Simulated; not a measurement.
# The complex V_Al-V_O in TiAl2O5 (Cmcm) at charge −1

Wanted: the geometry of V_Al-V_O at charge −1 in TiAl2O5 (Cmcm), and the states that it brings. We take a cell of 96 host atoms with 1 Al and 1 O taken out.

Calculated with an electronic-structure code; plane-wave PAW DFT, PBEsol; relaxation and single points of a defect supercell at fixed charge in a uniform background.

## (1) The starting structure

The cell holds 94 atoms: 12 Ti, 23 Al and 59 O. Cell: a = 10.812 Å, b = 10.030 Å, c = 9.641 Å, α = 90.0°, β = 90.0°, γ = 111.1°. It derives from TiAl2O5 (space group Cmcm). Nearest the centre at fractional (0.484, 0.452, 0.586): O46 at 1.97 Å, O40 at 2.23 Å, O9 at 2.23 Å, Al53 at 2.24 Å, O45 at 2.36 Å, Ti49 at 2.69 Å, O41 at 2.88 Å, O59 at 2.98 Å. The cell carries charge −1.

Screening for the image-charge correction: ε∞ = (4.04, 4.01, 4.42), ε0 = (10.47, 9.50, 23.16), computed on the host (DFPT, PBEsol).

The cell's shortest repeat is 9.6 Å.

Spin is on, and the cell's moment is fixed at 2 μB.

## (2) Relaxing the atoms, PBEsol

Each atom starts 0.05 Å or so off its site in a random direction. Forces are taken at the zone centre alone. The cell holds 1 electron more than the neutral one, with a uniform background that keeps it neutral on the whole. The moment is locked at 2 μB to get this spin state; other moments, where tried, are runs of their own.

A first try with fixed occupations did not converge (60 cycles in all, 73 s). This run has a Fermi–Dirac width of 0.01 eV.

qm1_M2.relax_smeared/input.yaml

```yaml
crystal:
  lattice:
    - [-10.81153327, 0.0, 0.0]
    - [3.60384442, -9.36046466, 0.0]
    - [0.0, 0.0, 9.64149422]
  atoms:
    - { symbol: Ti, position: [0.10503818, 0.31511455, 0.25] }
    - { symbol: Ti, position: [0.22829515, 0.18488545, 0.75] }
[... 2 atom lines left out ...]
    - { symbol: Al, position: [0.11974583, 0.3592375, 0.55614979] }
    - { symbol: Al, position: [0.2135875, 0.1407625, 0.44385021] }
[... 1 atom line left out ...]
    - { symbol: O, position: [0.27078353, 0.31235059, 0.93325666] }
    - { symbol: O, position: [0.27078353, 0.31235059, 0.56674334] }
    - { symbol: O, position: [0.0625498, 0.18764941, 0.43325666] }
[... 2 atom lines left out ...]
    - { symbol: O, position: [0.24526147, 0.2357844, 0.25] }
    - { symbol: O, position: [0.08807187, 0.2642156, 0.75] }
    - { symbol: O, position: [0.15177377, 0.4553213, 0.38239659] }
    - { symbol: O, position: [0.18155957, 0.0446787, 0.61760341] }
[... 1 atom line left out ...]
    - { symbol: Ti, position: [0.22829515, 0.68488545, 0.75] }
[... 3 atom lines left out ...]
    - { symbol: Al, position: [0.2135875, 0.6407625, 0.44385021] }
[... 5 atom lines left out ...]
    - { symbol: O, position: [0.18155957, 0.5446787, 0.88239659] }
[... 3 atom lines left out ...]
    - { symbol: O, position: [0.18155957, 0.5446787, 0.61760341] }
    - { symbol: Ti, position: [0.43837152, 0.31511455, 0.25] }
    - { symbol: Ti, position: [0.56162848, 0.18488545, 0.75] }
    - { symbol: Al, position: [0.45307917, 0.3592375, 0.94385021] }
[... 1 atom line left out ...]
    - { symbol: Al, position: [0.54692083, 0.1407625, 0.44385021] }
[... 1 atom line left out ...]
    - { symbol: O, position: [0.60411686, 0.31235059, 0.93325666] }
    - { symbol: O, position: [0.60411686, 0.31235059, 0.56674334] }
    - { symbol: O, position: [0.39588314, 0.18764941, 0.43325666] }
    - { symbol: O, position: [0.4851071, 0.4553213, 0.11760341] }
[... 1 atom line left out ...]
    - { symbol: O, position: [0.5785948, 0.2357844, 0.25] }
    - { symbol: O, position: [0.4214052, 0.2642156, 0.75] }
    - { symbol: O, position: [0.4851071, 0.4553213, 0.38239659] }
    - { symbol: O, position: [0.5148929, 0.0446787, 0.61760341] }
[... 1 atom line left out ...]
    - { symbol: Ti, position: [0.56162848, 0.68488545, 0.75] }
[... 2 atom lines left out ...]
    - { symbol: Al, position: [0.45307917, 0.8592375, 0.55614979] }
    - { symbol: Al, position: [0.54692083, 0.6407625, 0.44385021] }
[... 2 atom lines left out ...]
    - { symbol: O, position: [0.60411686, 0.81235059, 0.56674334] }
    - { symbol: O, position: [0.39588314, 0.68764941, 0.43325666] }
[... 1 atom line left out ...]
    - { symbol: O, position: [0.5148929, 0.5446787, 0.88239659] }
    - { symbol: O, position: [0.5785948, 0.7357844, 0.25] }
    - { symbol: O, position: [0.4214052, 0.7642156, 0.75] }
[... 5 atom lines left out ...]
    - { symbol: Al, position: [0.7864125, 0.3592375, 0.55614979] }
[... 4 atom lines left out ...]
    - { symbol: O, position: [0.72921647, 0.18764941, 0.43325666] }
[... 3 atom lines left out ...]
    - { symbol: O, position: [0.75473853, 0.2642156, 0.75] }
    - { symbol: O, position: [0.81844043, 0.4553213, 0.38239659] }
[... 2 atom lines left out ...]
    - { symbol: Ti, position: [0.89496182, 0.68488545, 0.75] }
[... 2 atom lines left out ...]
    - { symbol: Al, position: [0.7864125, 0.8592375, 0.55614979] }
    - { symbol: Al, position: [0.88025417, 0.6407625, 0.44385021] }
[... 3 atom lines left out ...]
    - { symbol: O, position: [0.72921647, 0.68764941, 0.43325666] }
[... 1 atom line left out ...]
    - { symbol: O, position: [0.84822623, 0.5446787, 0.88239659] }
[... 1 atom line left out ...]
    - { symbol: O, position: [0.75473853, 0.7642156, 0.75] }
[... 1 atom line left out ...]
    - { symbol: O, position: [0.84822623, 0.5446787, 0.61760341] }
  host:
    repeats: [3, 2, 1]
    atoms:
      - { symbol: Ti, position: [0.31511455, 0.6302291, 0.25] }
      - { symbol: Ti, position: [0.68488545, 0.3697709, 0.75] }
      # ... 14 more atoms of the perfect host
total_charge: -1
basis:
  ecutwfc: 420
  xc_grid: 2
hamiltonian:
  xc: pbesol
kpoints:
  mp_grid: { grid: [1, 1, 1] }
magnetization:
  spin_polarized: true
  initial_magnetization: 2
  spin_locking: { lock_magnetization: hard }
scf:
  occupations: { method: fermi_dirac, width: 0.01 }
  max_iter: 60
output:
  forces: true
  charged_corrections:
    epsilon: [4.04, 4.01, 4.42]
    static_epsilon: [10.47, 9.5, 23.16]
    defect_position: [0.483968, 0.451903, 0.586257]
relax:
  f_tol: 0.02
  max_steps: 80
  random_displacement: { amplitude: 0.05, seed: 6939 }
checkpoint:
  write: "../qm1_M2.relax_smeared.run"
  compress: false
  write_wavefunctions: true
  write_every: 100000
```

On the command line:

```bash
$ dft run input.yaml --threads 4 --pin off --max-ram 6594MiB --backend cpu --events-out ev --progress --plain --runs-dir out
```

Numbers of over 12 decimals in the logs are rounded to 6 here.

The program printed:

```text
[... repeated set-up lines and file paths are left out, and long positions are rounded to six places ...]
Engine: dft, aarch64-unknown-linux-gnu
Pseudopotentials: kind: paw
Pseudopotential: Ti, paw, valence charge 12, recommended cutoff 420 eV (normal), Ti.paw
Pseudopotential: Al, paw, valence charge 3, recommended cutoff 420 eV (normal), Al.paw
Pseudopotential: O, paw, valence charge 6, recommended cutoff 420 eV (normal), O.paw
Functional definition: PBEsol
  exchange = pbesol_x
  correlation = pbesol_c
Crystal: 94 atoms, lattice volume = 975.729 Å³
Basis set: ecut = 420 eV, 19047 PW (Γ), exchange–correlation on 150×144×144 points (8 copies of the dense FFT grid, shifted against one another)
Bands: 379, of which v1, the nominal top of the filled ones, is band 284 counted from 1 (283 counted from 0)
Symmetry: 1 space group operations
k-points: 1
Non-local potential: Ti, projectors of the file, l = 0: 3, l = 1: 2, l = 2: 3, l = 3: 1
Non-local potential: Al, projectors of the file, l = 0: 2, l = 1: 2, l = 2: 1
Non-local potential: O, projectors of the file, l = 0: 2, l = 1: 2, l = 2: 1
PAW form: soft (Blöchl's): semilocal exchange-correlation on the pseudo side does not see the compensation charge
PAW frozen core: Ti, regenerated for the run's functional, and the local potential with it (the file was generated under x = pbe(κ = 0.804, μ = 0.219515), c = pbe(β = 0.066725))
PAW frozen core: Al, regenerated for the run's functional, and the local potential with it (the file was generated under x = pbe(κ = 0.804, μ = 0.219515), c = pbe(β = 0.066725))
PAW frozen core: O, regenerated for the run's functional, and the local potential with it (the file was generated under x = pbe(κ = 0.804, μ = 0.219515), c = pbe(β = 0.066725))
PAW one-centre angular grid: Ti, 590 points (default); XC on 64 Gauss nodes
PAW one-centre angular grid: Al, 110 points (default); XC on 64 Gauss nodes
PAW one-centre angular grid: O, 110 points (default); XC on 64 Gauss nodes
Initial density: superposition of atomic densities (chi_scale 0.1, normalization cell, long waves kept (reshape's long-wave potential 0.15 eV rms))
Starting moments: Σ|m| = 2 μB on 94 of 94 sites
Initial wavefunctions: pseudopotential atomic-orbital guess
Functional: x = pbesol(κ = 0.804, μ = 0.123457), c = pbesol(β = 0.046)
SCF iter   1: F=—  HF=-74988.223968 eV  |F-HF|=—  |Δ(HF+E_count)|=         —  Δρ=4.34e-2 (↑4.34e-2 ↓4.30e-2)  dr2=1.00e2  dr2_m=1.10e0  M=2.000 μB ∫|m|=2.079 μB  β_m=0.30  ethr=3.10e-3  ⟨swp⟩=6.0  Hψ=2934  notcnv=0  defer=156
preconditioner: auto → Resta (q_TF=auto, 2.493 Å⁻¹)  ε∞=5.4  [insulator: Δε(μ)=0.183 eV  Ē_g=12.289 eV  σ=0.010 eV  W_gap=1.00  n_scr=250 (ndim 8)  ℏωp=25.8 eV  f_vac=0.004  D(μ)=0.02/eV (n_scr^D=0)  ε∞_Penn≈5.4]
spin=Collinear: Resta preconditioning applied to the charge; magnetization (m = ρ↑ − ρ↓) channel mixes plain (no charge-response kernel on spin).
SCF iter   2: F=—  HF=-74971.256725 eV  |F-HF|=—  |Δ(HF+E_count)|=    1.70e1  Δρ=2.74e-2 (↑2.65e-2 ↓2.74e-2)  dr2=3.75e1  dr2_m=2.82e-1  M=2.000 μB ∫|m|=2.072 μB  β_m=0.46  ethr=3.10e-3  ⟨swp⟩=2.0  Hψ=1440  notcnv=0  defer=172
SCF iter   3: F=—  HF=-74965.400900 eV  |F-HF|=—  |Δ(HF+E_count)|=    5.86e0  Δρ=4.12e-2 (↑4.12e-2 ↓2.64e-2)  dr2=5.81e1  dr2_m=1.64e0  M=2.000 μB ∫|m|=2.474 μB  β_m=0.37  ethr=3.10e-3  ⟨swp⟩=3.0  Hψ=1725  notcnv=0  defer=176
SCF iter   4: F=—  HF=-74961.711227 eV  |F-HF|=—  |Δ(HF+E_count)|=    3.69e0  Δρ=1.56e-2 (↑1.56e-2 ↓1.07e-2)  dr2=6.24e0  dr2_m=2.87e-1  M=2.000 μB ∫|m|=2.199 μB  β_m=0.41  ethr=3.10e-3  ⟨swp⟩=3.0  Hψ=1460  notcnv=0  defer=168
SCF iter   5: F=—  HF=-74961.468851 eV  |F-HF|=—  |Δ(HF+E_count)|=   2.42e-1  Δρ=1.07e-2 (↑9.32e-3 ↓1.07e-2)  dr2=3.23e0  dr2_m=2.24e-1  M=2.000 μB ∫|m|=2.201 μB  β_m=0.42  ethr=1.10e-3  ⟨swp⟩=2.5  Hψ=1411  notcnv=0  defer=170
SCF iter   6: F=—  HF=-74961.476131 eV  |F-HF|=—  |Δ(HF+E_count)|=   7.28e-3  Δρ=1.15e-2 (↑6.26e-3 ↓1.15e-2)  dr2=1.97e0  dr2_m=3.65e-1  M=2.000 μB ∫|m|=2.233 μB  β_m=0.45  ethr=5.68e-4  ⟨swp⟩=5.0  Hψ=994  notcnv=0  defer=170
SCF iter   7: F=—  HF=-74961.469678 eV  |F-HF|=—  |Δ(HF+E_count)|=   6.45e-3  Δρ=1.23e-2 (↑3.74e-3 ↓1.23e-2)  dr2=2.09e0  dr2_m=3.05e-1  M=2.000 μB ∫|m|=2.217 μB  β_m=0.42  ethr=3.46e-4  ⟨swp⟩=3.0  Hψ=1319  notcnv=0  defer=173
SCF iter   8: F=—  HF=-74961.512413 eV  |F-HF|=—  |Δ(HF+E_count)|=   4.27e-2  Δρ=7.99e-3 (↑2.84e-3 ↓7.99e-3)  dr2=9.08e-1  dr2_m=1.35e-1  M=2.000 μB ∫|m|=2.216 μB  β_m=0.38  ethr=3.46e-4  ⟨swp⟩=3.5  Hψ=963  notcnv=0  defer=173
SCF iter   9: F=—  HF=-74961.485820 eV  |F-HF|=—  |Δ(HF+E_count)|=   2.66e-2  Δρ=6.72e-3 (↑1.48e-3 ↓6.72e-3)  dr2=5.46e-1  dr2_m=1.01e-1  M=2.000 μB ∫|m|=2.217 μB  β_m=0.46  ethr=1.60e-4  ⟨swp⟩=2.0  Hψ=888  notcnv=0  defer=174
SCF iter  10: F=—  HF=-74961.478249 eV  |F-HF|=—  |Δ(HF+E_count)|=   7.57e-3  Δρ=4.59e-3 (↑7.61e-4 ↓4.59e-3)  dr2=2.62e-1  dr2_m=4.49e-2  M=2.000 μB ∫|m|=2.216 μB  β_m=0.53  ethr=9.62e-5  ⟨swp⟩=3.5  Hψ=616  notcnv=0  defer=174
SCF iter  11: F=—  HF=-74961.469948 eV  |F-HF|=—  |Δ(HF+E_count)|=   8.30e-3  Δρ=2.72e-3 (↑4.09e-4 ↓2.72e-3)  dr2=9.08e-2  dr2_m=1.62e-2  M=2.000 μB ∫|m|=2.213 μB  β_m=0.62  ethr=4.61e-5  ⟨swp⟩=5.0  Hψ=638  notcnv=0  defer=174
SCF iter  12: F=—  HF=-74961.473551 eV  |F-HF|=—  |Δ(HF+E_count)|=   3.60e-3  Δρ=4.35e-3 (↑3.35e-4 ↓4.35e-3)  dr2=2.11e-1  dr2_m=4.15e-2  M=2.000 μB ∫|m|=2.203 μB  β_m=0.43  ethr=1.60e-5  ⟨swp⟩=3.0  Hψ=808  notcnv=0  defer=174  recentre
SCF iter  13: F=—  HF=-74961.468866 eV  |F-HF|=—  |Δ(HF+E_count)|=   4.68e-3  Δρ=1.36e-3 (↑2.71e-4 ↓1.36e-3)  dr2=2.48e-2  dr2_m=3.79e-3  M=2.000 μB ∫|m|=2.206 μB  β_m=0.36  ethr=1.60e-5  ⟨swp⟩=3.0  Hψ=752  notcnv=0  defer=172
SCF iter  14: F=—  HF=-74961.469159 eV  |F-HF|=—  |Δ(HF+E_count)|=   2.93e-4  Δρ=3.32e-4 (↑1.18e-4 ↓3.32e-4)  dr2=1.19e-3  dr2_m=2.49e-4  M=2.000 μB ∫|m|=2.201 μB  β_m=0.45  ethr=4.36e-6  ⟨swp⟩=3.5  Hψ=799  notcnv=0  defer=173
SCF iter  15: F=—  HF=-74961.471310 eV  |F-HF|=—  |Δ(HF+E_count)|=   2.15e-3  Δρ=8.60e-4 (↑8.80e-5 ↓8.60e-4)  dr2=7.72e-3  dr2_m=1.73e-3  M=2.000 μB ∫|m|=2.201 μB  β_m=0.45  ethr=2.10e-7  ⟨swp⟩=5.5  Hψ=937  notcnv=0  defer=172
SCF iter  16: F=—  HF=-74961.471411 eV  |F-HF|=—  |Δ(HF+E_count)|=   1.01e-4  Δρ=5.71e-4 (↑6.50e-5 ↓5.71e-4)  dr2=3.71e-3  dr2_m=6.68e-4  M=2.000 μB ∫|m|=2.204 μB  β_m=0.36  ethr=2.10e-7  ⟨swp⟩=2.5  Hψ=1135  notcnv=0  defer=171
SCF iter  17: F=—  HF=-74961.471350 eV  |F-HF|=—  |Δ(HF+E_count)|=   6.11e-5  Δρ=1.19e-4 (↑3.73e-5 ↓1.19e-4)  dr2=1.86e-4  dr2_m=2.73e-5  M=2.000 μB ∫|m|=2.203 μB  β_m=0.62  ethr=2.10e-7  ⟨swp⟩=2.0  Hψ=774  notcnv=0  defer=171
[...]
SCF iter   5: F=—  HF=-74965.445056 eV  |F-HF|=—  |Δ(HF+E_count)|=   1.67e-3  Δρ=2.34e-4 (↑4.07e-5 ↓2.34e-4)  dr2=6.63e-4  dr2_m=1.41e-4  M=2.000 μB ∫|m|=2.242 μB  β_m=0.29  ethr=1.39e-8  ⟨swp⟩=2.0  Hψ=979  notcnv=0  defer=168
SCF iter   6: F=—  HF=-74965.445043 eV  |F-HF|=—  |Δ(HF+E_count)|=   1.36e-5  Δρ=4.97e-5 (↑4.97e-5 ↓4.81e-5)  dr2=8.33e-5  dr2_m=1.08e-5  M=2.000 μB ∫|m|=2.242 μB  β_m=0.24  ethr=1.39e-8  ⟨swp⟩=2.0  Hψ=1027  notcnv=0  defer=168
SCF iter   7: F=—  HF=-74965.445041 eV  |F-HF|=—  |Δ(HF+E_count)|=   2.23e-6  Δρ=2.32e-5 (↑1.74e-5 ↓2.32e-5)  dr2=1.44e-5  dr2_m=1.92e-6  M=2.000 μB ∫|m|=2.242 μB  β_m=0.24  ethr=1.39e-8  ⟨swp⟩=1.5  Hψ=591  notcnv=0  defer=168
SCF iter   8: F=—  HF=-74965.445040 eV  |F-HF|=—  |Δ(HF+E_count)|=   5.61e-7  Δρ=7.64e-6 (↑5.71e-6 ↓7.64e-6)  dr2=1.39e-6  dr2_m=1.25e-7  M=2.000 μB ∫|m|=2.242 μB  β_m=0.40  ethr=2.53e-9  ⟨swp⟩=1.5  Hψ=591  notcnv=0  defer=168
SCF iter   9: F=—  HF=-74965.445040 eV  |F-HF|=—  |Δ(HF+E_count)|=   7.01e-8  Δρ=9.51e-6 (↑2.37e-6 ↓9.51e-6)  dr2=9.67e-7  dr2_m=1.91e-7  M=2.000 μB ∫|m|=2.242 μB  β_m=0.60  ethr=2.45e-10  ⟨swp⟩=2.0  Hψ=1068  notcnv=0  defer=168
SCF iter  10: F=—  HF=-74965.445040 eV  |F-HF|=—  |Δ(HF+E_count)|=   5.34e-8  Δρ=5.38e-6 (↑1.46e-6 ↓5.38e-6)  dr2=3.93e-7  dr2_m=6.24e-8  M=2.000 μB ∫|m|=2.242 μB  β_m=0.55  ethr=1.70e-10  ⟨swp⟩=1.5  Hψ=597  notcnv=0  defer=168
SCF iter  11: F=—  HF=-74965.445040 eV  |F-HF|=—  |Δ(HF+E_count)|=  6.69e-10  Δρ=2.70e-6 (↑8.25e-7 ↓2.70e-6)  dr2=1.13e-7  dr2_m=1.72e-8  M=2.000 μB ∫|m|=2.242 μB  β_m=0.53  ethr=6.92e-11  ⟨swp⟩=2.0  Hψ=610  notcnv=0  defer=168
iter 12 did not close the SCF: its close was put off for a magnetic moment that had not settled (scf_convergence_deferred on its scf_iter line)
SCF iter  12: F=-74965.445040 eV  HF=-74965.445040 eV  |F-HF|=7.62e-8  |Δ(HF+E_count)|=   5.25e-9  Δρ=2.42e-6 (↑6.04e-7 ↓2.42e-6)  dr2=9.47e-8  dr2_m=1.22e-8  M=2.000 μB ∫|m|=2.242 μB  β_m=0.38  ethr=1.76e-11  ⟨swp⟩=2.5  Hψ=1344  notcnv=0
iter 13 did not close the SCF: its close was put off for a magnetic moment that had not settled (scf_convergence_deferred on its scf_iter line)
SCF iter  13: F=-74965.445040 eV  HF=-74965.445040 eV  |F-HF|=9.59e-9  |Δ(HF+E_count)|=   2.27e-9  Δρ=9.83e-7 (↑2.61e-7 ↓9.83e-7)  dr2=1.57e-8  dr2_m=1.92e-9  M=2.000 μB ∫|m|=2.242 μB  β_m=0.32  ethr=1.67e-11  ⟨swp⟩=1.0  Hψ=1367  notcnv=0
SCF iter  14: F=-74965.445040 eV  HF=-74965.445040 eV  |F-HF|=9.02e-10  |Δ(HF+E_count)|=  3.64e-10  Δρ=5.00e-7 (↑1.68e-7 ↓5.00e-7)  dr2=4.30e-9  dr2_m=6.77e-10  M=2.000 μB ∫|m|=2.242 μB  ethr=2.77e-12  ⟨swp⟩=1.0  Hψ=1358  notcnv=0
SCF 8 converged in 14 iterations: F = -74965.445040 eV  dr2 = 4.30e-9
relax step   8: F+E_penalty+E_count = -74965.44504011 eV  Δ(F+E_penalty+E_count) = -2.398e-4 eV  max|allowed force component| = 1.774e-2 eV/Å  Δτ_max = 0.0025 Å  (14 SCF iters, accepted)
NSCF: frozen V_eff on 1 k-points
the band table was solved once a step of the walk had ended and its energy, with any forces and stress, was formed, with the checks that follow a solve (3283 applications of the Hamiltonian). They found nothing against the state; [...]
SCF converged after 14 iterations
Stability checked in part: among states of this total moment the steps that led to this state did not find it unstable. No probe was made; neither looks for a lower state of another moment (fixed_total_moment; see scf.lower_state_search)
Magnetization: 2.0000 μB (285.0000 up, 283.0000 down)
Absolute magnetization: 2.2408 μB (∫|ρ↑−ρ↓|, with the PAW one-centre terms)
Spin contamination: 0.0056 ħ² per cell (⟨S²⟩ above its minimum at these occupations)
Per-site moments (μB) at R_I (Å): [(0.00420271, 0.757247), (-0.00399911, 0.764893), (7.568447430139538e-5, 0.755929), [... 91 left out ...]
Free energy (F): -74965.445040 eV
Harris-Foulkes:  -74965.445040 eV  (|F-HF|=9.02e-10)
Internal energy: -74965.442545 eV  (E = F + TS)
E sigma→0 (E₀):  -74965.443793 eV
Entropy (-TS):   -0.002495 eV (-0.027 meV/atom)
Fermi energy:    8.106289 (↑ 9.580224, ↓ 6.661580) eV
--- Per-component energies (eV) ---
  E_band       = -2909.026254
  E_kinetic    = 14346.561936
  E_local      = -37633.310964  (includes V_loc(G=0)·N_el)
  E_nonlocal   = 3119.121393
  E_hartree    = 14614.536133
  E_xc         = -6441.692045
  E_vxc        = -7747.386291  (∫ρ·V_xc dr)
  E_paw        = -31716.145395  (= ΣΔE_a)
  E_vpaw       = -4223.231878  (= ΣTr[D̂ρ^β])
  E_aug_tail   = 0.147897  (compensation charges beyond the density's cutoff)
  E_ewald      = -31258.856298
  E_core_change = 4.194796  (= ΣΔE_core)
  E_smearing   = -0.002495  (= −TS)
  E_closure    = 0.000000  (closes the sum)
  E_deformation_potential = -16.678357  (in the stress; not in F)
  Σ components = -74965.445040   (vs F -74965.445040, Δ=0.00e0)
--- Forces (eV/Å), atoms counted from 1 ---
  atom   1  Ti     0.00373597    -0.00385967    -0.00848148
  atom   2  Ti     0.00186272     0.01597631     0.01423755
  [... 6 atoms left out ...]
  atom   9  O      0.00338998    -0.00058803    -0.00806512
  [... 30 atoms left out ...]
  atom  40  O     -0.00715906    -0.00285118     0.00643611
  atom  41  O      0.00472290    -0.00228279    -0.00894078
  [... 3 atoms left out ...]
  atom  45  O      0.00162752    -0.00229457    -0.00191408
  atom  46  O      0.00235131    -0.00956641     0.00551133
  [... 2 atoms left out ...]
  atom  49  Ti    -0.00274245    -0.00319763    -0.00224793
  [... 3 atoms left out ...]
  atom  53  Al    -0.00023690     0.00329180    -0.00869221
  [... 3 atoms left out ...]
  atom  57  O      0.00041909     0.00036637     0.00199467
  [... 1 atom left out ...]
  atom  59  O      0.00131734     0.00034813    -0.00059584
  [... 28 atoms left out ...]
  atom  88  O     -0.00086224    -0.00133827     0.00102187
  [... 6 atoms left out ...]
  max |Σ_I F_I| component: 3.79e-5 eV/Å
--- Charged-cell corrections in eV (Makov–Payne, q = -1.000 e, ε = [10.470, 9.500, 23.160]) ---
  F (periodic)     = -74965.445040  (uncorrected; the corrections below are reported, never added to it)
  E_corr1          = +0.145203  (monopole, q²α_M/2ε̄L, of the cell on which ε is isotropic)
  F Makov-Payne    = -74965.299838  (F + E_corr1; no measured alignment; for a localised charge, not one spread in a band: unchecked)
  no potential alignment in this run, which stands beside a crystal: run the host's input off dft write-host-input, and read the two finished runs by dft place-levels (neither reads a slab, a wire or a sheet, whose cell leaves a vacuum)
--- Band table (eV) ---
  k-point 0 ↑: bands = ["-49.5327", "-49.4823", "-49.3930", "-49.3888", [... 371 left out ...] "17.2741", "17.3345", "17.4375", "17.5379"]
  k-point 0 ↓: bands = ["-49.4914", "-49.4503", "-49.3769", "-49.3652", [... 371 left out ...] "17.2852", "17.3650", "17.4635", "17.5548"]
--- Relaxed structure (8 steps of the walk, 8 accepted, 0 SCFs on fresh bases) ---
  F+E_penalty+E_count = -74965.44504011 eV   max|allowed force component| = 1.774e-2 eV/Å
  atoms:
    - { symbol: Ti, position: [0.105119, 0.314377, 0.249836] }
    - { symbol: Ti, position: [0.233825, 0.189840, 0.745932] }
    [... 6 atoms left out ...]
    - { symbol: O, position: [0.257883, 0.299440, 0.568657] }
    [... 30 atoms left out ...]
    - { symbol: O, position: [0.606880, 0.298258, 0.570618] }
    - { symbol: O, position: [0.391400, 0.170364, 0.415976] }
    [... 3 atoms left out ...]
    - { symbol: O, position: [0.417402, 0.253005, 0.770563] }
    - { symbol: O, position: [0.487884, 0.463502, 0.384419] }
    [... 2 atoms left out ...]
    - { symbol: Ti, position: [0.567074, 0.702372, 0.766193] }
    [... 3 atoms left out ...]
    - { symbol: Al, position: [0.548572, 0.647420, 0.418425] }
    [... 3 atoms left out ...]
    - { symbol: O, position: [0.394214, 0.684412, 0.429847] }
    [... 1 atom left out ...]
    - { symbol: O, position: [0.514030, 0.542480, 0.868215] }
    [... 28 atoms left out ...]
    - { symbol: O, position: [0.728283, 0.684492, 0.429184] }
    [... 6 atoms left out ...]
```

Wall time 3.8 min (4 threads of Arm Neoverse V2, shared host); peak memory 2.4 GiB.

(Continued in part 2 of 2.)

[Logs are printed without paths, hosts, clocks, repeated set-up lines and the standing remarks that a program may print on its own settings, such as how far it seeks lower states.]

[Hosts, paths, dates, database ids (printed as entryN), source tags and the programs' standing remarks are cut or masked in the printed files.]

[A defect's name tells the site on which it was built; relaxed atoms can leave that site.]

[For some hosts the program warned that the k-mesh of the response run may be too coarse for force constants and the static dielectric constant; such warnings are not shown here.]
